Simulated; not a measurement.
# P_B (−2) in a 54-atom cell of BP (F-43m), part 2 of 2

How does the lattice of BP (F-43m) respond to P_B at charge −2, and which states lie at the filling edge? The model is a cell of 54 host atoms with 1 B taken out and 1 P put in.

Plane-wave PAW DFT, r2SCAN and PBEsol; relaxation and single points of a defect supercell at fixed charge in a uniform background.

So far. Step 3 (Levels and charges at this geometry): Under r2SCAN at the first k-point of a 2×2×2 shifted mesh, the highest filled state is spin up, spread over 36 of 54 atoms, and the lowest empty one, 0.15 eV above it, is spin down, spread over 45 of 54 atoms.

### 3. Levels and charges at this geometry (continued)

ELF in the ac plane at fractional y = 0.333, through the centre, with atoms of B and P within 0.45 Å of it. It is the smooth field of the valence electrons, not physical close to the nuclei.

Ten even steps from '_' (0.02) to '@' (0.89), each cell a mean:
```
__--%%@@%%##@@@@++..--@@@@%%##@@@@++..--%%@@%%##@@@@++
**++%%@@@@**##@@@@**++%%@@%%**##@@@@**++%%@@@@**##@@@@
##++++%%%%**++##%%##++++####****####**==++%%%%**++##%%
++--::--**########++--..::==**####**==::::--**########
**::____::**@@@@@@**::____::++%%@@%%++::____::**@@@@@@
##==..__..==##@@@@##==..__..++%%@@@@%%++::__..==##@@@@
==++==::::--++++====++--....==##++--==**++::..--++++==
__--##**++**##++____--**++==++##**____--%%**====**++..
..--%%@@%%##@@@@++..--%%@@##**%%@@++..::%%@@##**%%@@**
**++%%@@@@**##@@@@**++%%@@%%####@@@@**++%%@@%%####@@@@
##++++##%%**++##%%##==**%%%%****######**########**##%%
**==::--++####%%##++::::==**######**==------++**######
**--..__::**@@@@@@**::__..--**@@@@%%++..____::++%%@@@@
##==..____--##@@@@##==..__..==##@@@@**--..____--##@@@@
++++--::..--++++====++--::..--++++======--::::--++++==
__--****++**##++..__--##**++++##++..__--##**++**##++..
..--%%@@%%##@@@@++..--@@@@%%##@@@@++..--%%@@%%##@@@@++
**++%%@@@@**##@@@@**==%%@@@@####@@@@**++%%@@@@**##@@@@
##++**%%%%**++##%%##++++%%%%**++##%%##++++%%%%**++##%%
++--::--**########++--::--++####%%##++--::--**####%%##
**::____::**@@@@%%**::____::**@@@@@@**::____::**@@@@@@
##--..__..==##@@@@##--..__..--##@@@@##==..__..==##@@@@
==++--::..--++++====++==--::==++++====++==::..--++++==
__--##**++**##++____==####****##++____--##**++**##++__
```
Columns run along a (9.6 Å), rows up along c (9.6 Å). Atoms in or near the plane, at fractional coordinates: B at (0.00, 0.00), B at (0.00, 0.33), B at (0.00, 0.67), B at (0.33, 0.00), B at (0.33, 0.33), B at (0.33, 0.67), B at (0.67, 0.00), B at (0.67, 0.33), P at (0.67, 0.67).

### 4. Levels and charges at this geometry, PBEsol

PBEsol on the same structure is run to see how far the result rests on the functional, though not on the errors that semilocal functionals share. This run also reports how far each state near the gap is spread, and the spin density at the nuclei.

qm2_M2.pbesol/input.yaml

```yaml
crystal:
  checkpoint: "../qm2_M2.relax.run"
  host: checkpoint
total_charge: -2
basis:
  ecutwfc: 420
  xc_grid: 2
hamiltonian:
  xc: pbesol
  pseudopotentials: { kind: paw, paw: { folder: soft_1 }, xc_functional: pbe }
kpoints:
  mp_grid: { grid: [2, 2, 2], shift: [0.5, 0.5, 0.5] }
magnetization:
  spin_polarized: true
  initial_magnetization: 2
  spin_locking: { lock_magnetization: hard }
scf:
  occupations: { method: fermi_dirac, width: 0.01 }
  max_iter: 100
output:
  forces: true
  eigenvalues: true
  charged_corrections:
    epsilon: 9.31
    static_epsilon: 9.42
    defect_position: [0.666667, 0.333333, 0.666667]
  eigenstates: { localisation: true }
  populations: true
  efg: {}
checkpoint:
  write: "../qm2_M2.pbesol.run"
  compress: false
  write_wavefunctions: false
  write_every: 100000
```

The run is started by

```
dft run input.yaml --threads 4 --pin off --max-ram 7536MiB --backend cpu --events-out ev --progress --plain --runs-dir out
```

Wall time 1.9 min (4 threads of Arm Neoverse N1, shared host); peak memory 2.4 GiB; 7.4 min of CPU time.

Under PBEsol at a 2×2×2 shifted mesh the largest force component on this structure is 0.41 eV/Å, so it isn't at rest in these settings.

Under PBEsol at the first k-point of a 2×2×2 shifted mesh, the highest filled state is spin up, spread over 45 of 54 atoms, and the lowest empty one, 0.28 eV below it, is spin down, spread over 42 of 54 atoms.

The largest moments in the atoms' spheres: P47 0.10, P22 0.05, P24 0.02, P28 0.02, P40 0.02, P4 0.01 μB.

Contact couplings A = (2/3) μ0 ge μB gN μN ρs / (2S h), for each element's most abundant magnetic isotope:

| atom | isotope | distance from the centre (Å) | contact spin density (e/Å³) | A (MHz) |
| --- | --- | --- | --- | --- |
| P47 | 31P | 0.03 | 2.40 | 322.1 |
| P22 | 31P | 2.17 | 1.18 | 158.7 |
| P24 | 31P | 2.18 | 0.786 | 105.4 |
| P28 | 31P | 2.18 | 0.783 | 105.1 |
| P40 | 31P | 2.18 | 0.781 | 104.8 |

From the caveats of place-levels on the r2SCAN run of this state at a 2×2×2 shifted mesh, each cut to its opening words:

- charge −2 (2 μB): it parts from the run at its places by a charge that spreads by about 1.9 Å along one vector (1.4 Å or more is wide), by its potential at epsilon 9.31, taken [...]
- charge −2 (2 μB): filled levels lie above empty ones at the fixed electron count
- charge −2 (2 μB): flagged: stability check not made

### 5. What came out

```
charge                                                                 : −2
total moment                                                           : 2.00 μB, locked in the input
energy over the lowest state of this charge, uncorrected               : 0.13 eV
energy gained in the first finished relaxation of this state as set up : 3.27 eV, from the randomly displaced start
largest displacement from the ideal sites (r2SCAN)                     : 0.21 Å
neighbours of P47 (r2SCAN)                                             : P 2.16, P 2.17, P 2.17, P 2.20, B 3.21, B 3.21, B 3.21, B 3.23, B 3.23, B 3.23, B 3.23, B 3.23, B 3.23, B 3.25 Å
move of P47 off its site                                               : 0.03 Å
highest filled state at the first k-point (r2SCAN, 2×2×2 shifted mesh) : spin up, spread over 36 of 54 atoms
lowest empty state at the first k-point (r2SCAN, 2×2×2 shifted mesh)   : 0.15 eV above it, spin down, spread over 45 of 54 atoms
highest filled state at the first k-point (PBEsol, 2×2×2 shifted mesh) : spin up, spread over 45 of 54 atoms
lowest empty state at the first k-point (PBEsol, 2×2×2 shifted mesh)   : 0.28 eV below it, spin down, spread over 42 of 54 atoms
```

**Reading.** At charge −2 the cell relaxes by 3.27 eV from its start (a figure that depends in part on that start) in its first finished relaxation; after the last one (r2SCAN) atoms stand up to 0.21 Å from the ideal sites; at the first k-point (r2SCAN, 2×2×2 shifted mesh) the highest filled state is spread over 36 of 54 atoms and the lowest empty one lies 0.15 eV above it. place-levels (r2SCAN) holds charge −2 at 0 μB (lowest) and 2 μB (0.10 eV over the lowest), and puts (−1/−2) at 1.45 eV (with band filling) (no change of the lowest state) above the valence top, with a gap of 1.41 eV. Another run of this charge, with another spin or start, lies 0.13 eV lower under r2SCAN at a 2×2×2 shifted mesh, a margin that sampling or further relaxation can turn. The energy fell by 3.268 eV from the randomly displaced start; against the sites as typed, P24 ends farthest off, by 0.21 Å, once the mean shift is taken out. Under r2SCAN the spin or a carrier reads as spread out; as far as it is, those hyperfine couplings shrink as the cell grows and aren't those of a centre alone. Under PBEsol the spin or a carrier reads as spread out; as far as it is, those hyperfine couplings shrink as the cell grows and aren't those of a centre alone. Keep in mind (r2SCAN results): r2SCAN makes the gap too small and tends to spread out bound carriers.

[Logs are printed without paths, hosts, clocks, repeated set-up lines and the standing remarks that a program may print on its own settings, such as how far it seeks lower states.]

[Hosts, paths, dates, database ids (printed as entryN), source tags and the programs' standing remarks are cut or masked in the printed files.]

[A defect's name tells the site on which it was built; relaxed atoms can leave that site.]

[For some hosts the program warned that the k-mesh of the response run may be too coarse for force constants and the static dielectric constant; such warnings are not shown here.]
